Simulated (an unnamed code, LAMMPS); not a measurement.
# Glassy 56SiO2-19BaO-25CaO (mol %) (82 atoms) in motion

How do the atoms of glassy 56SiO2-19BaO-25CaO (mol %) (82 atoms) move, and what local order do they keep?

Main program and level: unnamed code; Kohn-Sham DFT, PBE, PAW (set soft_2), plane waves.

**1. The starting structure**

The cell holds 82 atoms: 18 Si, 6 Ba, 8 Ca and 50 O. Cell: a = 10.676 Å, b = 10.676 Å, c = 10.676 Å, α = 90.0°, β = 90.0°, γ = 90.0°. 82 atoms (18 Si, 6 Ba, 8 Ca, 50 O) placed at random at 3.25 g/cm³, melted at 4000 K for 10 ps at fixed volume with the Morse and Coulomb pair potential with partial charges (Pedone, Malavasi, Menziani, Cormack and Segre, J. Phys. Chem. B 110, 11780 (2006)). Quenched from 4000 K to 300 K at 10 K/ps and fixed volume, held 10 ps at zero pressure.

What the set-up can't give: The quench rate of 10 K/ps is many orders above laboratory rates, so the cell is likely richer in defects and strain than a real sample. The starting topology of bonds comes from the classical model. Only the Γ point is sampled, in a cell whose shortest periodic width is 11 Å. The levels lack spin–orbit coupling, which is large for the heavy elements here.

**2. How the cell was made**

A classical potential makes the cell.

This step: classical MD, Morse and Coulomb pair potential with partial charges (Pedone, Malavasi, Menziani, Cormack and Segre, J. Phys. Chem. B 110, 11780 (2006)) (LAMMPS 22 Jul 2025 - Update 4).

File in.lmp:

```
# melt-quench of Si18Ba6Ca8O50
units metal
atom_style charge
boundary p p p
region box block 0 10.7785 0 10.7785 0 10.7785
create_box 4 box
mass 1 28.0850   # Si
mass 2 137.3270   # Ba
mass 3 40.0780   # Ca
mass 4 15.9990   # O
create_atoms 1 random 18 47134 NULL overlap 1.5 maxtry 2000
create_atoms 2 random 6 47141 NULL overlap 1.5 maxtry 2000
create_atoms 3 random 8 47148 NULL overlap 1.5 maxtry 2000
create_atoms 4 random 50 47155 NULL overlap 1.5 maxtry 2000
pair_style hybrid/overlay pedone 5.5 coul/long 8.0
pair_coeff * * coul/long
pair_coeff 1 4 pedone 0.340554 2.006700 2.100000 1   # Si-O
pair_coeff 2 4 pedone 0.065011 1.547596 3.393410 5   # Ba-O
pair_coeff 3 4 pedone 0.030211 2.241334 2.923245 5   # Ca-O
pair_coeff 4 4 pedone 0.042395 1.379316 3.618701 22   # O-O
set type 1 charge 2.4
set type 2 charge 1.2
set type 3 charge 1.2
set type 4 charge -1.2
kspace_style pppm 1.0e-4
neigh_modify delay 0 every 1 check yes
thermo_style custom step time temp pe press density
thermo_modify norm yes
timestep 0.002
thermo 100
min_style cg
minimize 1e-4 1e-4 200 2000
reset_timestep 0
velocity all create 4000 47135 mom yes dist gaussian
# [... 11 lines left out ...]
fix md all nvt temp 4000 300 0.2
run 185000 post no
unfix md
thermo 1666
fix md all npt temp 300 300 0.2 iso 0 0 2
run 5000 post no
unfix md
write_dump all custom glass.dump id type xs ys zs modify sort id
```

The run is started by

```bash
> lmp -in in.lmp -log none -nocite
```

Numbers of over 12 decimals in the logs are rounded to 6 here.

Output:

```text
LAMMPS (22 Jul 2025 - Update 4)
Created orthogonal box = (0 0 0) to (10.7785 10.7785 10.7785)
Created 18 atoms
Created 6 atoms
Created 8 atoms
Created 50 atoms
PPPM initialization ...
  G vector (1/distance) = 0.38345672
  grid = 12 12 12
  estimated relative force accuracy = 5.001836e-05
   Step          Time           Temp          PotEng         Press         Density
         0   0              0             -1.3880599      594080.08      3.2490161
        97   0.194          0             -13.968823     -18316.465      3.2490161
Minimization stats:
  Stopping criterion = energy tolerance
  Energy initial, next-to-last, final =
     -1.38805991224065   -13.967517657661   -13.968822740937
  Force two-norm initial, final = 255.07786 2.0140243
  Iterations, force evaluations = 97 127
   Step          Time           Temp          PotEng         Press         Density
         0   0              4000          -13.968823      17407.016      3.2490161
       500   1              2360.4059     -13.737671      16382.328      3.2490161
      1000   2              2055.7349     -13.768157      14422.708      3.2490161
   Step          Time           Temp          PotEng         Press         Density
      1000   2              2055.7349     -13.768157      14422.708      3.2490161
      1666   3.332          4201.3376     -13.362498      53664.509      3.2490161
      2499   4.998          4069.2495     -13.496346      46584.689      3.2490161
      3332   6.664          3877.166      -13.312083      65963.076      3.2490161
      4165   8.33           3601.8818     -13.469632      27130.925      3.2490161
      4998   9.996          3757.5169     -13.459048      77307.93       3.2490161
      5831   11.662         4083.0335     -13.414172      36794.162      3.2490161
[... 1 line left out ...]
   Step          Time           Temp          PotEng         Press         Density
[... 12 lines left out ...]
   Step          Time           Temp          PotEng         Press         Density
[... 1 line left out ...]
    191590   383.18         312.616       -14.052898      4788.0985      3.3136484
    193256   386.512        254.90133     -14.045051     -562.4206       3.3308182
    194922   389.844        276.31234     -14.049229      7459.3901      3.3134366
    196000   392            283.32539     -14.053886     -539.82811      3.343757
```

**3. Dynamics started at 300 K**

Without a thermostat the total energy must stay constant, which tests forces and time step. The time step is 1.0 fs.

File input.yaml:

```yaml
crystal:
  lattice:
    - [10.67573, 0.0, 0.0]
    - [0.0, 10.67573, 0.0]
    - [0.0, 0.0, 10.67573]
  atoms:
    - { symbol: Si, position: [0.16391, 0.8242, 0.74932] }
    - { symbol: Si, position: [0.81324, 0.06647, 0.80217] }
    - { symbol: Si, position: [0.46768, 0.06801, 0.74554] }
    - { symbol: Si, position: [0.62494, 0.33345, 0.48466] }
    - { symbol: Si, position: [0.65109, 0.3134, 0.20211] }
    - { symbol: Si, position: [0.39579, 0.6624, 0.68883] }
    - { symbol: Si, position: [0.40365, 0.67181, 0.08298] }
    - { symbol: Si, position: [0.00353, 0.713, 0.37051] }
    - { symbol: Si, position: [0.62707, 0.88292, 0.30079] }
    - { symbol: Si, position: [0.33252, 0.92664, 0.95305] }
    - { symbol: Si, position: [0.25658, 0.59476, 0.31756] }
    - { symbol: Si, position: [0.20406, 0.19502, 0.67571] }
    - { symbol: Si, position: [0.66635, 0.04798, 0.54469] }
    - { symbol: Si, position: [0.90133, 0.19087, 0.28057] }
    - { symbol: Si, position: [0.11329, 0.37083, 0.18796] }
    - { symbol: Si, position: [0.89573, 0.68577, 0.79359] }
    - { symbol: Si, position: [0.06758, 0.96409, 0.25852] }
    - { symbol: Si, position: [0.33866, 0.41501, 0.54171] }
    - { symbol: Ba, position: [0.0914, 0.64892, 0.02957] }
    - { symbol: Ba, position: [0.66976, 0.64208, 0.52879] }
    - { symbol: Ba, position: [0.37664, 0.31752, 0.97202] }
    - { symbol: Ba, position: [0.10586, 0.11491, 0.98723] }
    - { symbol: Ba, position: [0.66529, 0.41958, 0.82971] }
    - { symbol: Ba, position: [0.97388, 0.37743, 0.53875] }
    - { symbol: Ca, position: [0.58642, 0.06039, 0.05157] }
    - { symbol: Ca, position: [0.96729, 0.97974, 0.56296] }
    - { symbol: Ca, position: [0.87335, 0.9039, 0.03778] }
    - { symbol: Ca, position: [0.72939, 0.62987, 0.14547] }
    - { symbol: Ca, position: [0.36761, 0.11353, 0.24638] }
    - { symbol: Ca, position: [0.99527, 0.36954, 0.85044] }
    - { symbol: Ca, position: [0.63263, 0.78966, 0.87103] }
    - { symbol: Ca, position: [0.30888, 0.89026, 0.45051] }
    - { symbol: O, position: [0.33284, 0.55955, 0.01012] }
    - { symbol: O, position: [0.20093, 0.27711, 0.80811] }
    - { symbol: O, position: [0.84924, 0.70723, 0.94503] }
    - { symbol: O, position: [0.09429, 0.88525, 0.14025] }
    - { symbol: O, position: [0.54505, 0.0151, 0.62756] }
    - { symbol: O, position: [0.15892, 0.50743, 0.23146] }
    - { symbol: O, position: [0.77092, 0.22005, 0.20825] }
    - { symbol: O, position: [0.14684, 0.87981, 0.61262] }
    - { symbol: O, position: [0.52875, 0.64243, 0.75657] }
    - { symbol: O, position: [0.51404, 0.18488, 0.80811] }
    - { symbol: O, position: [0.53076, 0.22847, 0.17758] }
    - { symbol: O, position: [0.80504, 0.76185, 0.71038] }
    - { symbol: O, position: [0.71911, 0.99057, 0.88864] }
    - { symbol: O, position: [0.34453, 0.52458, 0.64672] }
    - { symbol: O, position: [0.47954, 0.36936, 0.53051] }
    - { symbol: O, position: [0.93793, 0.66396, 0.23682] }
    - { symbol: O, position: [0.49034, 0.94384, 0.30897] }
    - { symbol: O, position: [0.68812, 0.94802, 0.43227] }
    - { symbol: O, position: [0.32601, 0.10385, 0.69272] }
    - { symbol: O, position: [0.18172, 0.01526, 0.32613] }
    - { symbol: O, position: [0.96826, 0.07232, 0.20206] }
    - { symbol: O, position: [0.99988, 0.30597, 0.27616] }
    - { symbol: O, position: [0.77341, 0.04691, 0.65275] }
    - { symbol: O, position: [0.6632, 0.41458, 0.09863] }
    - { symbol: O, position: [0.2432, 0.30209, 0.57022] }
    - { symbol: O, position: [0.22869, 0.27927, 0.19474] }
    - { symbol: O, position: [0.3445, 0.80707, 0.04283] }
    - { symbol: O, position: [0.94352, 0.99891, 0.84336] }
    - { symbol: O, position: [0.63764, 0.73723, 0.3101] }
    - { symbol: O, position: [0.695, 0.92463, 0.17483] }
    - { symbol: O, position: [0.45135, 0.95348, 0.85022] }
    - { symbol: O, position: [0.33691, 0.05215, 0.03174] }
    - { symbol: O, position: [0.41273, 0.73995, 0.56869] }
    - { symbol: O, position: [0.89098, 0.15054, 0.41921] }
    - { symbol: O, position: [0.04094, 0.74141, 0.7916] }
    - { symbol: O, position: [0.83408, 0.20919, 0.84884] }
    - { symbol: O, position: [0.21334, 0.91778, 0.8638] }
    - { symbol: O, position: [0.30384, 0.49771, 0.42021] }
    - { symbol: O, position: [0.27821, 0.7279, 0.75993] }
    - { symbol: O, position: [0.72253, 0.39693, 0.57011] }
    - { symbol: O, position: [0.98513, 0.87242, 0.35674] }
    - { symbol: O, position: [0.0606, 0.37314, 0.04636] }
    - { symbol: O, position: [0.35824, 0.64458, 0.22494] }
    - { symbol: O, position: [0.89685, 0.54135, 0.77928] }
    - { symbol: O, position: [0.65188, 0.37096, 0.33934] }
    - { symbol: O, position: [0.63514, 0.1795, 0.48915] }
    - { symbol: O, position: [0.16546, 0.70017, 0.37191] }
    - { symbol: O, position: [0.54758, 0.67861, 0.04125] }
    - { symbol: O, position: [0.07141, 0.14609, 0.64331] }
    - { symbol: O, position: [0.95971, 0.63752, 0.48434] }
kpoints:
  mp_grid: { grid: [1, 1, 1] }
hamiltonian:
  xc: pbe
scf:
  occupations: { method: fixed }
output:
  forces: true
md:
  timestep: 1.0
  n_steps: 236
  ensemble: nve
  temperature: 300
  initial_velocities: maxwell_boltzmann
  seed: 4863
```

The run is started by

```bash
> dft run input.yaml --threads 4 --pin off --max-ram 8192MiB --backend cpu --events-out ev --progress --plain --runs-dir out
```

Output:

```text
Warning: md: disabling space-group detection — thermal motion breaks the input geometry's symmetry, so no spatial operation reduces the k-mesh or symmetrises the density; time reversal is kept, so that k and −k are solved as one point where they differ and the mesh holds both, and exact exchange and, on two spinor components, a DFT+U term hold to it where the run has them: [...]
Engine: dft, aarch64-unknown-linux-gnu
Pseudopotentials: kind: paw
Pseudopotential: Si, paw, valence charge 4, recommended cutoff 420 eV (normal), Si.paw
Pseudopotential: Ba, paw, valence charge 10, recommended cutoff 420 eV (normal), Ba.paw
Pseudopotential: Ca, paw, valence charge 10, recommended cutoff 420 eV (normal), Ca.paw
Pseudopotential: O, paw, valence charge 6, recommended cutoff 420 eV (normal), O.paw
[... 5 lines on functional and potentials left out ...]
Crystal: 82 atoms, lattice volume = 1216.726 Å³
Basis set: ecut = 420 eV, 23847 PW (Γ), exchange–correlation on 144×144×144 points (8 copies of the dense FFT grid, shifted against one another)
Bands: 338, of which v1, the nominal top of the filled ones, is band 256 counted from 1 (255 counted from 0)
Symmetry: 1 space group operations
k-points: 1
[... 9 lines on functional and potentials left out ...]
Initial density: superposition of atomic densities (neutral atoms: chi_scale 0, normalization atom), corrected by the library's trained network
Initial wavefunctions: pseudopotential atomic-orbital guess
Functional: x = pbe(κ = 0.804, μ = 0.219515), c = pbe(β = 0.066725)
SCF iter   1: F=—  HF=-90152.032476 eV  |F-HF|=—  |Δ(HF+E_count)|=         —  Δρ=1.90e-3  dr2=4.77e-2  ethr=1.77e-3  ⟨swp⟩=7.0  Hψ=1170  notcnv=0  defer=80
preconditioner: auto → Resta (q_TF=auto, 2.362 Å⁻¹)  ε∞=3.3  [insulator: Δε(μ)=3.316 eV  Ē_g=15.570 eV  n_scr=256 (ndim 8)  ℏωp=23.4 eV  f_vac=0.096  ε∞_Penn≈3.3]
SCF iter   2: F=—  HF=-90152.042481 eV  |F-HF|=—  |Δ(HF+E_count)|=   1.00e-2  Δρ=1.00e-3  dr2=1.08e-2  ethr=9.31e-6  ⟨swp⟩=4.0  Hψ=594  notcnv=0  defer=80
SCF iter   3: F=—  HF=-90152.046105 eV  |F-HF|=—  |Δ(HF+E_count)|=   3.62e-3  Δρ=4.32e-4  dr2=3.01e-3  ethr=2.11e-6  ⟨swp⟩=3.0  Hψ=450  notcnv=0  defer=76
automatic band count: iteration 3 solves 334 bands in place of 338: the levels show a gap, and the empty bands left out lie too high to hold charge; the band table lists the bands solved (type scf.n_extra_bands for more)
SCF iter   4: F=—  HF=-90152.046813 eV  |F-HF|=—  |Δ(HF+E_count)|=   7.08e-4  Δρ=1.23e-4  dr2=2.05e-4  ethr=5.88e-7  ⟨swp⟩=3.0  Hψ=450  notcnv=0  defer=76
SCF iter   5: F=—  HF=-90152.046855 eV  |F-HF|=—  |Δ(HF+E_count)|=   4.21e-5  Δρ=7.18e-5  dr2=5.75e-5  ethr=4.00e-8  ⟨swp⟩=2.0  Hψ=463  notcnv=0  defer=76
SCF iter   6: F=—  HF=-90152.048715 eV  |F-HF|=—  |Δ(HF+E_count)|=   1.86e-3  Δρ=2.47e-5  dr2=6.56e-6  ethr=1.12e-8  ⟨swp⟩=2.0  Hψ=576  notcnv=0  defer=76
SCF iter   7: F=—  HF=-90152.048718 eV  |F-HF|=—  |Δ(HF+E_count)|=   2.25e-6  Δρ=9.04e-6  dr2=9.66e-7  ethr=1.28e-9  ⟨swp⟩=2.0  Hψ=454  notcnv=0  defer=76
SCF iter   8: F=—  HF=-90152.048718 eV  |F-HF|=—  |Δ(HF+E_count)|=   8.31e-7  Δρ=7.08e-6  dr2=5.12e-7  ethr=1.89e-10  ⟨swp⟩=2.0  Hψ=489  notcnv=0  defer=76
SCF iter   9: F=-90152.048718 eV  HF=-90152.048718 eV  |F-HF|=2.13e-8  |Δ(HF+E_count)|=   8.69e-9  Δρ=1.23e-6  dr2=1.96e-8  ethr=1.60e-11  ⟨swp⟩=3.0  Hψ=1303  notcnv=0
SCF 1 converged in 9 iterations: F = -90152.048718 eV  dr2 = 1.96e-8
[... from here on, the SCF cycles and remarks between the steps are left out, and one step in 2 is shown ...]
md step     0: t =     0.00 fs  T =   300.0 K  F+E_penalty+E_count = -90152.04871848 eV  E_kin = 3.141018 eV  conserved = -90148.90770051 eV  (9 SCF iters)
md step     1: t =     1.00 fs  T =   298.8 K  F+E_penalty+E_count = -90152.03698695 eV  E_kin = 3.128879 eV  conserved = -90148.90810779 eV  (8 SCF iters)
md step     3: t =     3.00 fs  T =   338.6 K  F+E_penalty+E_count = -90152.45765831 eV  E_kin = 3.545170 eV  conserved = -90148.91248795 eV  (8 SCF iters)
md step     5: t =     5.00 fs  T =   411.2 K  F+E_penalty+E_count = -90153.22324005 eV  E_kin = 4.305017 eV  conserved = -90148.91822334 eV  (4 SCF iters)
md step     7: t =     7.00 fs  T =   482.5 K  F+E_penalty+E_count = -90153.97420673 eV  E_kin = 5.052314 eV  conserved = -90148.92189300 eV  (4 SCF iters)
md step     9: t =     9.00 fs  T =   529.1 K  F+E_penalty+E_count = -90154.46192653 eV  E_kin = 5.539358 eV  conserved = -90148.92256886 eV  (4 SCF iters)
md step    11: t =    11.00 fs  T =   544.1 K  F+E_penalty+E_count = -90154.61780441 eV  E_kin = 5.696706 eV  conserved = -90148.92109804 eV  (4 SCF iters)
md step    13: t =    13.00 fs  T =   534.0 K  F+E_penalty+E_count = -90154.51010022 eV  E_kin = 5.591241 eV  conserved = -90148.91885892 eV  (4 SCF iters)
md step    15: t =    15.00 fs  T =   510.5 K  F+E_penalty+E_count = -90154.26234975 eV  E_kin = 5.345441 eV  conserved = -90148.91690871 eV  (3 SCF iters)
md step    17: t =    17.00 fs  T =   484.4 K  F+E_penalty+E_count = -90153.98711206 eV  E_kin = 5.071417 eV  conserved = -90148.91569461 eV  (3 SCF iters)
md step    19: t =    19.00 fs  T =   462.3 K  F+E_penalty+E_count = -90153.75587232 eV  E_kin = 4.840715 eV  conserved = -90148.91515743 eV  (3 SCF iters)
md step    21: t =    21.00 fs  T =   447.5 K  F+E_penalty+E_count = -90153.60065789 eV  E_kin = 4.685634 eV  conserved = -90148.91502367 eV  (4 SCF iters)
md step    23: t =    23.00 fs  T =   440.7 K  F+E_penalty+E_count = -90153.52973800 eV  E_kin = 4.614606 eV  conserved = -90148.91513175 eV  (4 SCF iters)
md step    25: t =    25.00 fs  T =   441.4 K  F+E_penalty+E_count = -90153.53752533 eV  E_kin = 4.621948 eV  conserved = -90148.91557748 eV  (4 SCF iters)
[...]
md step   229: t =   229.00 fs  T =   463.5 K  F+E_penalty+E_count = -90153.76945566 eV  E_kin = 4.853130 eV  conserved = -90148.91632536 eV  (3 SCF iters)
md step   231: t =   231.00 fs  T =   508.6 K  F+E_penalty+E_count = -90154.24513962 eV  E_kin = 5.325412 eV  conserved = -90148.91972770 eV  (4 SCF iters)
md step   233: t =   233.00 fs  T =   539.0 K  F+E_penalty+E_count = -90154.56459256 eV  E_kin = 5.643436 eV  conserved = -90148.92115641 eV  (4 SCF iters)
md step   235: t =   235.00 fs  T =   547.1 K  F+E_penalty+E_count = -90154.64736184 eV  E_kin = 5.727703 eV  conserved = -90148.91965882 eV  (4 SCF iters)
md step   236: t =   236.00 fs  T =   544.9 K  F+E_penalty+E_count = -90154.62353416 eV  E_kin = 5.705395 eV  conserved = -90148.91813871 eV  (8 SCF iters)
SCF converged after 8 iterations
Free energy (F): -90154.623534 eV
Harris-Foulkes:  -90154.623534 eV  (|F-HF|=1.14e-9)
Internal energy: -90154.623534 eV  (E = F + TS)
E sigma→0 (E₀):  -90154.623534 eV
Fermi energy:    5.093218 eV
--- Per-component energies (eV) ---
  E_band       = -2345.759616
  E_kinetic    = 12932.145016
  E_local      = -31409.243705  (includes V_loc(G=0)·N_el)
  E_nonlocal   = 3680.578322
  E_hartree    = 11426.072433
  E_xc         = -6846.713132
  E_vxc        = -7808.406039  (∫ρ·V_xc dr)
  E_paw        = -55382.913232  (= ΣΔE_a)
  E_vpaw       = -2593.104276  (= ΣTr[D̂ρ^β])
  E_aug_tail   = 0.125339  (compensation charges beyond the density's cutoff)
  E_ewald      = -24554.674574
  E_smearing   = -0.000000  (= −TS)
  E_closure    = 0.000000  (closes the sum)
  Σ components = -90154.623534   (vs F -90154.623534, Δ=0.00e0)
--- Forces (eV/Å), atoms counted from 1 ---
  atom   1  Si     4.69356572     2.11110440    -2.23813158
  atom   2  Si     0.41104788    -0.13177910    -3.02904725
  atom   3  Si     0.44152709     1.40422517     2.66388291
  atom   4  Si    -1.40753012    -1.57995470    -0.00905891
  atom   5  Si     0.69890754     0.34607254    -0.18033796
  atom   6  Si    -1.24991671    -0.54470212     0.77457563
  atom   7  Si     0.36782007     0.40807209    -1.07504138
  atom   8  Si     1.06141460    -1.16782314    -2.42335032
  atom   9  Si    -2.62436212    -0.69100338     2.00832504
  atom  10  Si    -0.38513928     0.22169148    -0.08044460
  atom  11  Si     1.54286804    -0.06765042     2.32806575
  atom  12  Si     2.16176469     0.43577396    -1.99978793
  atom  13  Si     1.68526881     1.36671638    -0.17141810
  atom  14  Si     0.03394291     1.16672192     2.12630852
[...]
atom  81  O     -1.56302566    -0.35486231    -0.64108619
  atom  82  O     -0.02358966     0.09406590     0.20122235
  max |Σ_I F_I| component: 8.24e-5 eV/Å
--- MD trajectory: 236 steps, t = 0.0 → 236.0 fs ---
  final state: T = 544.9 K   F+E_penalty+E_count = -90154.62353416 eV   E_kin = 5.705395 eV
  conserved energy: peak-to-peak 1.488e-2 eV (1.814e-4 eV/atom) over 236.0 fs
```

It took 41 min on 4 threads of Arm Neoverse N1, shared host; peak memory 1.6 GiB.

In the SCF lines HF is the Harris–Foulkes energy and dr2 the Hartree energy of the density residual, in eV; the loop may stop once dr2 is under the threshold and the program's other checks hold. Hψ counts applications of the Hamiltonian.

The program notes that it switched symmetry off.

The trajectory, sampled:

| time (fs) | T (K) | potential (meV/atom) | conserved (meV/atom) |
| --- | --- | --- | --- |
| 0.0 | 300 | 0.0 | 0.00 |
| 16.0 | 497 | -25.3 | -0.10 |
| 31.0 | 461 | -20.7 | -0.12 |
| 47.0 | 564 | -33.9 | -0.14 |
| 63.0 | 496 | -25.1 | -0.12 |
| 79.0 | 507 | -26.5 | -0.12 |
| 94.0 | 520 | -28.2 | -0.12 |
| 110.0 | 488 | -24.1 | -0.13 |
| 126.0 | 465 | -21.2 | -0.10 |
| 142.0 | 475 | -22.4 | -0.09 |
| 157.0 | 541 | -30.9 | -0.12 |
| 173.0 | 517 | -27.9 | -0.15 |
| 189.0 | 497 | -25.3 | -0.13 |
| 205.0 | 454 | -19.8 | -0.10 |
| 220.0 | 450 | -19.2 | -0.11 |
| 236.0 | 545 | -31.4 | -0.13 |

Mean square displacement from the first frame to the last: Si 0.061 Å², Ba 0.14 Å², Ca 0.10 Å², O 0.098 Å².

(Part 1 of 3 ends here.)

[Logs are printed without paths, hosts, clocks, repeated set-up lines and the standing remarks that a program may print on its own settings, such as how far it seeks lower states.]

[Hosts, paths, dates, database ids (printed as entryN), source tags and the programs' standing remarks are cut or masked in the printed files.]
